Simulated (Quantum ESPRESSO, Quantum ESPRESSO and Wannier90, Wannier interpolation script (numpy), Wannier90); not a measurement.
## NiHg: spin Hall conductivity from Wannier functions

Aim: the intrinsic spin Hall conductivity of NiHg and its change with filling.

Method: PBE, plane waves, spinors with spin–orbit coupling; Wannier interpolation, in Quantum ESPRESSO and Wannier90.

### Step 1. The structure

It takes space group P4/mmm (No. 123, tetragonal). The conventional cell has a = 2.984 Å, b = 2.984 Å, c = 3.140 Å, α = 90.00°, β = 90.00°, γ = 90.00°. Nearest to Ni lie 8 Hg at 2.63 Å. Hg has 8 Ni at 2.63 Å nearest. Farther neighbours are not listed.

As a file:

```cif
data_structure
_symmetry_space_group_name_H-M 'P4/mmm'
_symmetry_Int_Tables_number 123
_cell_length_a 2.9840
_cell_length_b 2.9840
_cell_length_c 3.1400
_cell_angle_alpha 90.000
_cell_angle_beta 90.000
_cell_angle_gamma 90.000
_cell_volume 27.96
loop_
_atom_site_label
_atom_site_type_symbol
_atom_site_symmetry_multiplicity
_atom_site_Wyckoff_symbol
_atom_site_fract_x
_atom_site_fract_y
_atom_site_fract_z
_atom_site_occupancy
Ni1 Ni 1 d 0.50000 0.50000 0.50000 1
Hg1 Hg 1 a 0.00000 0.00000 0.00000 1
```

The cell is taken from the Crystallography Open Database. 

### Step 2. SCF on spinors

Without spin–orbit coupling the anomalous Hall conductivity of a collinear magnet vanishes, so the run uses two-component states. It also sets the energy scale for the windows of the Wannier step. With the coupling on, the direction of the moments lowers the symmetry and decides which components may be finite.

Starting order: parallel moments, majority spin along (0.00, 0.00, 1.00).

Input file scf.in:

```
&control
  calculation = 'scf', prefix = 'w', outdir = './tmp', pseudo_dir = './pseudo'
/
&system
  ibrav = 0, nat = 2, ntyp = 2
  ecutwfc = 83
  occupations = 'smearing', smearing = 'fd', degauss = 0.003675
  nbnd = 55
  noncolin = .true., lspinorb = .true.
  starting_magnetization(1) = 0.067, angle1(1) = 0.0000, angle2(1) = 0.0000
/
&electrons
  conv_thr = 1e-09, mixing_beta = 0.4, mixing_mode = 'plain', electron_maxstep = 100
/
CELL_PARAMETERS angstrom
 2.98399062 0.00000000 0.00000000
 0.00000000 2.98399062 0.00000000
 0.00000000 0.00000000 3.14000000
ATOMIC_SPECIES
 Ni 1.0 Ni.upf
 Hg 1.0 Hg.upf
ATOMIC_POSITIONS crystal
 Ni 0.50000000 0.50000000 0.50000000
 Hg 0.00000000 0.00000000 0.00000000
K_POINTS automatic
 7 7 7 0 0 0
```

Command:

```bash
$ OMP_NUM_THREADS=1 mpirun -n 4 pw.x -nk 4 -in scf.in > scf.out
```

The program printed:

```text
[excerpt: banner, timings and solver notes left out]
Program PWSCF v.7.5 starts
     bravais-lattice index     =            0
     lattice parameter (alat)  =       5.6389  a.u.
     unit-cell volume          =     188.6780 (a.u.)^3
     number of atoms/cell      =            2
     number of atomic types    =            2
     number of electrons       =        38.00
     number of Kohn-Sham states=           55
     kinetic-energy cutoff     =      83.0000  Ry
     charge density cutoff     =     332.0000  Ry
     scf convergence threshold =      1.0E-09
     mixing beta               =       0.4000
     number of iterations used =            8  plain     mixing
     Exchange-correlation= PBE
                           (   1   4   3   4   0   0   0)
     Noncollinear calculation with spin-orbit
     celldm(1)=   5.638925  celldm(2)=   0.000000  celldm(3)=   0.000000
     celldm(4)=   0.000000  celldm(5)=   0.000000  celldm(6)=   0.000000
     crystal axes: (cart. coord. in units of alat)
               a(1) = (   1.000000   0.000000   0.000000 )
               a(2) = (   0.000000   1.000000   0.000000 )
               a(3) = (   0.000000   0.000000   1.052282 )
     reciprocal axes: (cart. coord. in units 2 pi/alat)
               b(1) = (  1.000000  0.000000  0.000000 )
               b(2) = (  0.000000  1.000000  0.000000 )
               b(3) = (  0.000000  0.000000  0.950315 )
     PseudoPot. # 1 for Ni read from file:
     ./pseudo/Ni.upf
     Pseudo is Norm-conserving + core correction, Zval = 18.0
     Generated using ONCVPSP code by D. R. Hamann
     PseudoPot. # 2 for Hg read from file:
     ./pseudo/Hg.upf
     Pseudo is Norm-conserving + core correction, Zval = 20.0
     Generated using ONCVPSP code by D. R. Hamann
     atomic species   valence    mass     pseudopotential
     Ni               18.00     1.00000     Ni( 1.00)
     Hg               20.00     1.00000     Hg( 1.00)
     16 Sym. Ops., with inversion, found
   Cartesian axes
     site n.     atom                  positions (alat units)
         1        Ni     tau(   1) = (   0.5000000   0.5000000   0.5261411  )
         2        Hg     tau(   2) = (   0.0000000   0.0000000   0.0000000  )
     number of k points=    40  Fermi-Dirac smearing, width (Ry)=  0.0037
                       cart. coord. in units 2pi/alat
        k(    1) = (   0.0000000   0.0000000   0.0000000), wk =   0.0029155
        k(    2) = (   0.0000000   0.0000000   0.1357594), wk =   0.0058309
[... cut ...]
    14.9196  14.9196  17.1629  17.1629  18.7125  18.7125  19.0088  19.0088
    19.7636  19.7636  20.1981  20.1982  20.8100  20.8100  21.7359  21.7359
    24.2440  24.2440  26.8266  26.8266  31.1659  31.1659  32.8587  32.8587
    33.5133  33.5133  34.9894  34.9894  41.7011  41.7011  42.3649
          k = 0.4286 0.4286 0.2715 (  2404 PWs)   bands (ev):
   -94.4678 -94.4678 -81.8309 -81.8308 -56.4648 -56.4648 -43.7140 -43.7140
   -41.5357 -41.5356 -41.5104 -41.5104 -38.2165 -38.2165 -38.1885 -38.1885
    11.6240  11.6240  11.9173  11.9173  13.0387  13.0387  14.0331  14.0331
    14.9380  14.9380  17.2021  17.2021  18.3639  18.3639  18.5706  18.5707
    19.9758  19.9758  20.2182  20.2183  22.0399  22.0399  23.5313  23.5313
    24.5944  24.5944  27.0320  27.0320  28.1646  28.1646  30.2658  30.2658
    31.1357  31.1357  32.9328  32.9328  43.7840  43.7841  44.5896
          k = 0.4286 0.4286 0.4073 (  2402 PWs)   bands (ev):
   -94.4676 -94.4676 -81.8307 -81.8307 -56.4657 -56.4657 -43.7145 -43.7145
   -41.5354 -41.5353 -41.5120 -41.5119 -38.2161 -38.2161 -38.1971 -38.1971
    11.6945  11.6945  11.7862  11.7862  12.8854  12.8854  14.8087  14.8087
    14.9616  14.9616  17.4496  17.4496  18.0876  18.0876  18.2916  18.2916
    20.1668  20.1668  20.2300  20.2300  23.0982  23.0982  24.9575  24.9575
    25.6250  25.6250  26.0957  26.0958  27.0590  27.0590  28.6684  28.6684
    29.0921  29.0921  30.6161  30.6161  46.7915  46.7915  47.4505
     the Fermi energy is    20.8916 ev
!    total energy              =    -669.22251776 Ry
     estimated scf accuracy    <          1.6E-10 Ry
     smearing contrib. (-TS)   =      -0.00078663 Ry
     internal energy E=F+TS    =    -669.22173113 Ry
     The total energy is F=E-TS. E is the sum of the following terms:
     one-electron contribution =    -271.16110748 Ry
     hartree contribution      =     159.19029584 Ry
     xc contribution           =     -98.44527273 Ry
     ewald contribution        =    -458.80564677 Ry
     total magnetization       =     0.00     0.00    -0.00 Bohr mag/cell
     absolute magnetization    =     0.00 Bohr mag/cell
     convergence has been achieved in  15 iterations
     XML data file, charge density, pseudopotentials, collected wavefunctions
     Called by init_run:
     Called by electrons:
     Called by c_bands:
     Called by *egterg:
     Called by h_psi:
                                        0.00s GPU  (     539 calls)
     General routines
     Parallel routines
=------------------------------------------------------------------------------=
   JOB DONE.
=------------------------------------------------------------------------------=
=------------------------------------------------------------------------------=
   JOB DONE.
=------------------------------------------------------------------------------=
```

The job ended after 45 s (4 MPI ranks of Intel Xeon Platinum 8488C (Sapphire Rapids), shared host).

This step gave:

| Property | Result |
| --- | --- |
| Fermi energy | 20.89 eV |
| magnetization | 0, 0, 0 μB |
| absolute magnetization | 0 μB |

The spin moment in the sphere vanishes on all atoms.

The moments are lost.

### Step 3. Reference path

A path that lies mostly off the mesh serves as the test of the interpolation.

Input file bands.in:

```
&control
  calculation = 'bands', prefix = 'w', outdir = './tmp', pseudo_dir = './pseudo', verbosity = 'low'
/
&system
  ibrav = 0, nat = 2, ntyp = 2
  ecutwfc = 83
  occupations = 'smearing', smearing = 'fd', degauss = 0.003675
  nbnd = 55
  noncolin = .true., lspinorb = .true.
  starting_magnetization(1) = 0.067, angle1(1) = 0.0000, angle2(1) = 0.0000
/
&electrons
  conv_thr = 1e-09, mixing_beta = 0.4, mixing_mode = 'plain', electron_maxstep = 100, diago_full_acc = .true.
/
CELL_PARAMETERS angstrom
 2.98399062 0.00000000 0.00000000
 0.00000000 2.98399062 0.00000000
 0.00000000 0.00000000 3.14000000
ATOMIC_SPECIES
 Ni 1.0 Ni.upf
 Hg 1.0 Hg.upf
ATOMIC_POSITIONS crystal
 Ni 0.50000000 0.50000000 0.50000000
 Hg 0.00000000 0.00000000 0.00000000
K_POINTS crystal_b
6
 0.00000000 0.00000000 0.00000000 10
 0.00000000 0.50000000 0.00000000 10
 0.50000000 0.50000000 0.00000000 10
 0.00000000 0.00000000 0.00000000 10
 0.00000000 0.00000000 0.50000000 10
 0.00000000 0.50000000 0.50000000 10
```

Command:

```bash
$ OMP_NUM_THREADS=1 mpirun -n 4 pw.x -nk 4 -in bands.in > bands.out
```

The program printed:

```text
[excerpt: banner, timings and solver notes left out]
[banner, memory and clock lines left out]
     bravais-lattice index     =            0
     lattice parameter (alat)  =       5.6389  a.u.
     unit-cell volume          =     188.6780 (a.u.)^3
     number of atoms/cell      =            2
     number of atomic types    =            2
     number of electrons       =        38.00
     number of Kohn-Sham states=           55
     kinetic-energy cutoff     =      83.0000  Ry
     charge density cutoff     =     332.0000  Ry
     Exchange-correlation= PBE
[...]
-94.4688 -94.4688 -81.8316 -81.8316 -56.4605 -56.4605 -43.7122 -43.7122
   -41.5309 -41.5309 -41.5106 -41.5106 -38.2096 -38.2096 -38.1648 -38.1648
    11.4328  11.4328  11.7040  11.7040  13.3259  13.3259  13.5995  13.5995
    15.0247  15.0247  17.4581  17.4581  18.7156  18.7156  19.4584  19.4584
    19.5890  19.5890  20.1107  20.1107  20.1683  20.1683  20.2702  20.2702
    23.2320  23.2320  25.5353  25.5353  34.4496  34.4497  35.0029  35.0029
    35.2944  35.2944  37.4224  37.4224  42.2663  42.2663  42.3337
     XML data file, pseudopotentials, collected wavefunctions
                                        0.00s GPU  (     492 calls)
                                        0.00s GPU  (     492 calls)
```

It took 26 s on 4 MPI ranks; 1.7 min of CPU time.

### Step 4. States on the Wannier mesh

This interface needs every point of a uniform mesh, without symmetry, and many empty states for the outer window.

Input file nscf.in:

```
&control
  calculation = 'nscf', prefix = 'w', outdir = './tmp', pseudo_dir = './pseudo', verbosity = 'low'
/
&system
  ibrav = 0, nat = 2, ntyp = 2
  ecutwfc = 83
  occupations = 'smearing', smearing = 'fd', degauss = 0.003675
  nbnd = 90
  noncolin = .true., lspinorb = .true.
  starting_magnetization(1) = 0.067, angle1(1) = 0.0000, angle2(1) = 0.0000
  nosym = .true., noinv = .true.
/
&electrons
  conv_thr = 1e-09, mixing_beta = 0.4, mixing_mode = 'plain', electron_maxstep = 100, diago_full_acc = .true.
/
CELL_PARAMETERS angstrom
 2.98399062 0.00000000 0.00000000
 0.00000000 2.98399062 0.00000000
 0.00000000 0.00000000 3.14000000
ATOMIC_SPECIES
 Ni 1.0 Ni.upf
 Hg 1.0 Hg.upf
ATOMIC_POSITIONS crystal
 Ni 0.50000000 0.50000000 0.50000000
 Hg 0.00000000 0.00000000 0.00000000
K_POINTS crystal
125
 0.0000000000 0.0000000000 0.0000000000 0.00800000
 0.0000000000 0.0000000000 0.2000000000 0.00800000
 0.0000000000 0.0000000000 0.4000000000 0.00800000
 ... (the rest of the uniform mesh)
```

Command:

```bash
$ OMP_NUM_THREADS=1 mpirun -n 4 pw.x -nk 4 -in nscf.in > nscf.out
```

The program printed:

```text
[excerpt: banner, timings and solver notes left out]
[banner, memory and clock lines left out]
     bravais-lattice index     =            0
     lattice parameter (alat)  =       5.6389  a.u.
     unit-cell volume          =     188.6780 (a.u.)^3
     number of atoms/cell      =            2
     number of atomic types    =            2
     number of electrons       =        38.00
     number of Kohn-Sham states=           90
     kinetic-energy cutoff     =      83.0000  Ry
     charge density cutoff     =     332.0000  Ry
[...]
new r_m :   0.3636 (alat units)  2.0501 (a.u.) for type    2
     The potential is recalculated from file :
     ./tmp/w.save/charge-density
     Starting wfcs are   40 randomized atomic wfcs +   50 random wfcs
     Band Structure Calculation
     End of band structure calculation
     Number of k-points >= 100: set verbosity='high' to print the bands.
     the Fermi energy is    20.9325 ev
     (compare with:    20.8916 eV, computed in scf)
     XML data file, pseudopotentials, collected wavefunctions
                                        0.00s GPU  (    1121 calls)
                                        0.00s GPU  (    1121 calls)
```

Elapsed: 2 min, on 4 MPI ranks; 7.9 min of CPU time.

### Step 5. The interface to Wannier90

Overlaps between neighbouring points give spreads and the position operator; the spin matrices serve the spin current.

Input file pw2wan.in:

```
&inputpp
  outdir = './tmp', prefix = 'w', seedname = 'w'
  write_mmn = .true., write_amn = .true., write_spn = .true., spn_formatted = .true.
/
```

Command:

```bash
$ OMP_NUM_THREADS=1 mpirun -n 4 pw2wannier90.x -in pw2wan.in > pw2wannier90.out
```

The program printed:

```text
[excerpt: banner, timings and solver notes left out]
[banner, memory and clock lines left out]
     Reading nscf_save data
     ./tmp/w.save/
     IMPORTANT: XC functional enforced from input :
     Exchange-correlation= PBE
                           (   1   4   3   4   0   0   0)
     Any further DFT definition will be discarded
     Please, verify this is what you really want
     Reading collected, re-writing distributed wavefunctions
      Spin CASE ( non-collinear )
  Wannier mode is: standalone
  -----------------
  *** Reading nnkp
  -----------------
[...]
0.500000    0.500000    0.526141  1  1  1    1.000000
[... cut ...]
  *** Compute  A projections
  Number of local k points =      125
  AMN calculated
  ---------------
  *** Compute  M
  ---------------
  Number of local k points =      125
  MMN calculated
  ------------------
  *** Compute  Spin
  ------------------
  Number of local k points =      125
  SPIN calculated
  *** Orbital terms are not computed
  *** SHC terms are not computed
  ----------------
  *** Write bands
  ----------------
  *** Plot info is not printed
  *** Parity info is not printed
  ------------
  *** Stop pp
  ------------
     Internal routines:
     Internal routines:
```

Elapsed: 30 s, on 4 MPI ranks.

### Step 6. Wannier90

The subspace is chosen for smoothness across the zone with the frozen states kept; with no localisation steps the functions are the projections of the trial orbitals on that subspace.

Input file w.win:

```
num_wann = 36
num_bands = 74
exclude_bands = 1-16
dis_win_max = 65.05
dis_froz_max = 23.89
dis_num_iter = 100
dis_conv_tol = 1e-7
dis_mix_ratio = 0.8
num_iter = 0
conv_tol = 1e-6
conv_window = 4
num_print_cycles = 50
guiding_centres = true
spinors = true
spn_formatted = true
write_u_matrices = true
begin projections
f=0.500000,0.500000,0.500000:s;p;d
f=0.000000,0.000000,0.000000:s;p;d
end projections
begin unit_cell_cart
ang
 2.98399062 0.00000000 0.00000000
 0.00000000 2.98399062 0.00000000
 0.00000000 0.00000000 3.14000000
end unit_cell_cart
begin atoms_frac
Ni 0.50000000 0.50000000 0.50000000
Hg 0.00000000 0.00000000 0.00000000
end atoms_frac
mp_grid = 5 5 5
begin kpoints
 0.0000000000 0.0000000000 0.0000000000
 0.0000000000 0.0000000000 0.2000000000
 0.0000000000 0.0000000000 0.4000000000
 ... (the rest of the uniform mesh)
end kpoints
```

Command:

```bash
$ OMP_NUM_THREADS=1 mpirun -n 4 wannier90.x w > wannier90.out
```

The program printed:

```text
[excerpt: banners, tables of k-points and intermediate centres left out]
                                    SYSTEM
                                    ------
                              Lattice Vectors (Ang)
                    a_1     2.983991   0.000000   0.000000
                    a_2     0.000000   2.983991   0.000000
                    a_3     0.000000   0.000000   3.140000
                   Unit Cell Volume:      27.95919  (Ang^3)
                        Reciprocal-Space Vectors (Ang^-1)
                    b_1     2.105632   0.000000   0.000000
                    b_2     0.000000   2.105632   0.000000
                    b_3     0.000000   0.000000   2.001014
 *----------------------------------------------------------------------------*
 |   Site       Fractional Coordinate          Cartesian Coordinate (Ang)     |
 +----------------------------------------------------------------------------+
 | ni   1   0.50000   0.50000   0.50000   |    1.49200   1.49200   1.57000    |
 | hg   1   0.00000   0.00000   0.00000   |    0.00000   0.00000   0.00000    |
 *----------------------------------------------------------------------------*
                                ------------
                                K-POINT GRID
                                ------------
             Grid size =  5 x  5 x  5      Total points =  125
 *---------------------------------- MAIN ------------------------------------*
 |  Number of Wannier Functions               :                36             |
 |  Number of Objective Wannier Functions     :                36             |
 |  Number of input Bloch states              :                74             |
[... cut ...]
  WF centre and spread    4  (  1.491995,  1.491995,  1.570000 )     1.63284333
  WF centre and spread    5  (  1.491995,  1.491995,  1.570000 )     1.59998039
  WF centre and spread    6  (  1.491995,  1.491995,  1.570000 )     1.59998017
  WF centre and spread    7  (  1.491995,  1.491995,  1.570000 )     1.59998039
  WF centre and spread    8  (  1.491995,  1.491995,  1.570000 )     1.59998017
  WF centre and spread    9  (  1.491995,  1.491995,  1.570000 )     0.51243234
  WF centre and spread   10  (  1.491995,  1.491995,  1.570000 )     0.51243197
  WF centre and spread   11  (  1.491995,  1.491995,  1.570000 )     0.52087930
  WF centre and spread   12  (  1.491995,  1.491995,  1.570000 )     0.52087905
  WF centre and spread   13  (  1.491995,  1.491995,  1.570000 )     0.52087930
  WF centre and spread   14  (  1.491995,  1.491995,  1.570000 )     0.52087905
  WF centre and spread   15  (  1.491995,  1.491995,  1.570000 )     0.50824361
  WF centre and spread   16  (  1.491995,  1.491995,  1.570000 )     0.50824295
  WF centre and spread   17  (  1.491995,  1.491995,  1.570000 )     0.52012895
  WF centre and spread   18  (  1.491995,  1.491995,  1.570000 )     0.52012879
  WF centre and spread   19  (  0.000000, -0.000000,  0.000000 )     1.73566429
  WF centre and spread   20  ( -0.000000, -0.000000,  0.000000 )     1.73566439
  WF centre and spread   21  ( -0.000000,  0.000000, -0.000000 )     1.83954784
  WF centre and spread   22  (  0.000000,  0.000000, -0.000000 )     1.83954788
  WF centre and spread   23  ( -0.000000, -0.000000,  0.000000 )     1.78019462
  WF centre and spread   24  (  0.000000,  0.000000,  0.000000 )     1.78019465
  WF centre and spread   25  (  0.000000,  0.000000, -0.000000 )     1.78019462
  WF centre and spread   26  (  0.000000,  0.000000,  0.000000 )     1.78019465
  WF centre and spread   27  ( -0.000000,  0.000000, -0.000000 )     0.72148003
  WF centre and spread   28  (  0.000000, -0.000000, -0.000000 )     0.72148006
  WF centre and spread   29  ( -0.000000,  0.000000,  0.000000 )     0.70747912
  WF centre and spread   30  (  0.000000,  0.000000, -0.000000 )     0.70747912
  WF centre and spread   31  ( -0.000000,  0.000000,  0.000000 )     0.70747912
  WF centre and spread   32  (  0.000000,  0.000000, -0.000000 )     0.70747912
  WF centre and spread   33  ( -0.000000,  0.000000,  0.000000 )     0.71719322
  WF centre and spread   34  ( -0.000000,  0.000000,  0.000000 )     0.71719324
  WF centre and spread   35  ( -0.000000,  0.000000,  0.000000 )     0.70902174
  WF centre and spread   36  (  0.000000,  0.000000, -0.000000 )     0.70902176
  Sum of centres and spreads ( 26.855916, 26.855916, 28.260000 )    39.47487083
         Spreads (Ang^2)       Omega I      =    22.119551964
        ================       Omega D      =     0.000155922
                               Omega OD     =    17.355162948
    Final Spread (Ang^2)       Omega Total  =    39.474870835
 Writing checkpoint file w.chk... done
 *---------------------------------------------------------------------------*
 |                               PLOTTING                                    |
 *---------------------------------------------------------------------------*
 *===========================================================================*
 *===========================================================================*
 All done: wannier90 exiting
```

This step gave:

```
gauge-invariant spread : 22.12 Å²
diagonal spread        : 1.56e-4 Å²
off-diagonal spread    : 17.36 Å²
total spread           : 39.47 Å²
```

(Continued in part 2 of 2.)

[Logs and program files are shortened in this print: banners, set-up blocks, solver, clock and traceback lines can be left out without a mark of their own.]

[Logs are printed without paths, hosts, clocks, repeated set-up lines and the standing remarks that a program may print on its own settings, such as how far it seeks lower states.]

[Hosts, paths, dates, database ids (printed as entryN), source tags and the programs' standing remarks are cut or masked in the printed files.]

[Where a cell is said to come from a database of computed structures, the database is the Materials Project.]

[Lattice constants of own cells that a recipe calls measured were typed without a cited source.]
